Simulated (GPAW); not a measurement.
**BaMn2As2: parallel, opposed and spinless runs**

Wanted: the moments of BaMn2As2 and the energy of each order that was tried.

Method: PBE; plane waves with GPAW's PAW setups, scalar-relativistic, in GPAW 26.7.0.

**What experiment says.**

“Pressure Induced Metallization of BaMn2As2” (2011, arxiv:1110.4969) quotes from earlier work for BaMn2As2, tetragonal ThCr2Si2-type (bulk crystal): moment (local ordered moment per Mn) about 3.88 μB [literature value quoted in the introduction, from another sample].

This is a report of a sequence of runs, with most program output left out.

## 1. The starting structure

Symmetry: I4/mmm, No. 139, tetragonal system. Conventional cell: a = 4.264 Å, b = 4.264 Å, c = 13.381 Å, α = 90.00°, β = 90.00°, γ = 90.00°. Nearest to Ba lie 8 As at 3.54 Å. Nearest to Mn lie 4 As at 2.61 Å. As has 4 Mn at 2.61 Å and 4 Ba at 3.54 Å nearest. Farther neighbours are not listed.

The cell comes from a database of computed structures and need not be the stable phase.

## 2. Order 1, typed as ferro ++

The parallel start comes first: it fits the smallest cell, keeps the most symmetry and shows whether parallel moments form.

Input file order1.py:

```python
import json
import numpy as np
from ase import Atoms
from ase.parallel import paropen, parprint
from gpaw import GPAW

atoms = Atoms(['Ba', 'Mn', 'Mn', 'As', 'As'],
    cell=[[-2.13183975, 2.13183975, 6.69048552],
         [2.13183975, -2.13183975, 6.69048552],
         [2.13183975, 2.13183975, -6.69048552]],
    scaled_positions=[[0.0, 0.0, 0.0],
         [0.75, 0.25, 0.5],
         [0.25, 0.75, 0.5],
         [0.63807672, 0.63807672, 0.0],
         [0.36192328, 0.36192328, 0.0]],
    pbc=True,
    magmoms=[0.0, 3.5, 3.5, 0.0, 0.0])
atoms.calc = GPAW(mode={'name': 'pw', 'ecut': 550},
    xc='PBE',
    kpts={'size': (10, 10, 10), 'gamma': True},
    occupations={'name': 'fermi-dirac', 'width': 0.05},
    convergence={'density': 1e-05, 'energy': 1e-05},
    maxiter=200,
    symmetry={'tolerance': 1e-4},
    txt='order1.txt')
e = atoms.get_potential_energy(force_consistent=True)
res = {'free_energy': e, 'energy_sigma0': atoms.get_potential_energy(), 'fermi_energy': atoms.calc.get_fermi_level()}
res['moments'] = atoms.get_magnetic_moments().tolist()
res['total'] = atoms.get_magnetic_moment()
parprint('site moments (muB):', np.round(res['moments'], 3))
parprint(f"total moment: {res['total']:.3f} muB")
parprint(f'free energy: {e:.6f} eV')
atoms.calc.write('order1.gpw')
with paropen('results.json', 'w') as f:
    json.dump(res, f)
```

On the command line:

```bash
> OMP_NUM_THREADS=1 mpirun -n 4 gpaw python order1.py > order1.log
```

Wall time 4 min (4 MPI ranks of Arm Neoverse V2, shared host); peak memory 1.9 GiB.

The program warns that the cell vectors are strongly skewed. A reduced cell would be the safer input.

Spin moment in the augmentation sphere by atom:

```tsv
atom	spin moment in the augmentation sphere (μB)
Ba1	0.02
Mn2	3.55
Mn3	3.55
As4	-0.06
As5	-0.06
```

This step gave:

- magnetization: 7.708 μB
- final state: ferromagnetic

After 13 cycles the largest moment stands at 3.55 μB.

## 3. Order 2, typed as antiferro +-

An opposed order shows whether the pairs that it reverses prefer unlike signs.

order2.py is the script of step 2 with these lines changed:

```diff
@@ -16,3 +16,3 @@
     pbc=True,
-    magmoms=[0.0, 3.5, 3.5, 0.0, 0.0])
+    magmoms=[0.0, 3.5, -3.5, 0.0, 0.0])
 atoms.calc = GPAW(mode={'name': 'pw', 'ecut': 550},
@@ -24,3 +24,3 @@
     symmetry={'tolerance': 1e-4},
-    txt='order1.txt')
+    txt='order2.txt')
 e = atoms.get_potential_energy(force_consistent=True)
@@ -32,3 +32,3 @@
 parprint(f'free energy: {e:.6f} eV')
-atoms.calc.write('order1.gpw')
+atoms.calc.write('order2.gpw')
 with paropen('results.json', 'w') as f:
```

On the command line:

```bash
> OMP_NUM_THREADS=1 mpirun -n 4 gpaw python order2.py > order2.log
```

The job ended after 3.3 min (4 MPI ranks; peak memory 1.8 GiB).

Spin moment in the augmentation sphere by atom:

```tsv
atom	spin moment in the augmentation sphere (μB)
Ba1	0.00
Mn2	3.65
Mn3	-3.65
As4	0.00
As5	0.00
```

Read from the output:

| Property | Result |
| --- | --- |
| magnetization | 0 μB |
| final state | antiferromagnetic |

It lies 389 meV a seeded atom under the first start, and its largest moment is 3.65 μB against 3.55 μB.

## 4. Order 3, typed as no spin polarisation

A run without seeds gives the energy of the state without moments.

nospin.py is the script of step 3 with these lines changed:

```diff
@@ -15,4 +15,3 @@
          [0.36192328, 0.36192328, 0.0]],
-    pbc=True,
-    magmoms=[0.0, 3.5, -3.5, 0.0, 0.0])
+    pbc=True)
 atoms.calc = GPAW(mode={'name': 'pw', 'ecut': 550},
@@ -24,11 +23,7 @@
     symmetry={'tolerance': 1e-4},
-    txt='order2.txt')
+    txt='nospin.txt')
 e = atoms.get_potential_energy(force_consistent=True)
 res = {'free_energy': e, 'energy_sigma0': atoms.get_potential_energy(), 'fermi_energy': atoms.calc.get_fermi_level()}
-res['moments'] = atoms.get_magnetic_moments().tolist()
-res['total'] = atoms.get_magnetic_moment()
-parprint('site moments (muB):', np.round(res['moments'], 3))
-parprint(f"total moment: {res['total']:.3f} muB")
 parprint(f'free energy: {e:.6f} eV')
-atoms.calc.write('order2.gpw')
+atoms.calc.write('nospin.gpw')
 with paropen('results.json', 'w') as f:
```

On the command line:

```bash
> OMP_NUM_THREADS=1 mpirun -n 4 gpaw python nospin.py > nospin.log
```

The job ended after 1.7 min (4 MPI ranks; peak memory 1.4 GiB).

This step gave:

| Item | Value |
| --- | --- |
| final state | non-magnetic (no spin polarisation) |

It lies 819 meV a seeded atom over the first start.

## 5. The states side by side

These are free energies at a smearing of 0.05 eV, so its entropy term is in the differences. They are divided by the number of seeded atoms, so that cells of unlike size compare.

Orders:

```tsv
start	final state	typed order kept	energy over the lowest (meV a seeded atom)	largest site moment (μB)	net moment (μB a primitive cell)	mesh matched	CPU time (s)
ferro ++	ferromagnetic	yes	389.1	3.547	7.708	yes	950.6
antiferro +-	antiferromagnetic	yes	0	3.649	0	yes	794.5
no spin polarisation	non-magnetic	-	1208	0	0	yes	403.7
```

## 6. Results

```yaml
lowest_state_found: antiferromagnetic (typed antiferro +-)
largest_site_moment: 3.65 μB
next_state: ferromagnetic, 389 meV a seeded atom higher
energy_gained_by_spin_polarisation: 1208 meV a seeded atom
```

In words: The lowest state found is antiferromagnetic, reached from the start antiferro +-, with moments up to 3.65 μB. The next state costs 389 meV a seeded atom. This is the lowest of 3 finished starts, no proof of the ground state. Computed site moments are spin alone, inside the augmentation sphere; measured ones also hold the orbital part and what lies outside the sphere, and fluctuations can lower them.

Comparison with the measured values:

| quantity | measured | PBE |
| --- | --- | --- |
| moment (Mn) (μB) | 3.88 | 3.65 (-5.9 %) |

Measured values from arxiv:1110.4969 (2011).

Verdict: The moment is off by -5.9 %. No cell relaxation is part of this session.

[Logs and program files are shortened in this print: banners, set-up blocks, solver, clock and traceback lines can be left out without a mark of their own.]

[Logs are printed without paths, hosts, clocks, repeated set-up lines and the standing remarks that a program may print on its own settings, such as how far it seeks lower states.]

[Hosts, paths, dates, database ids (printed as entryN), source tags and the programs' standing remarks are cut or masked in the printed files.]

[Where a cell is said to come from a database of computed structures, the database is the Materials Project.]
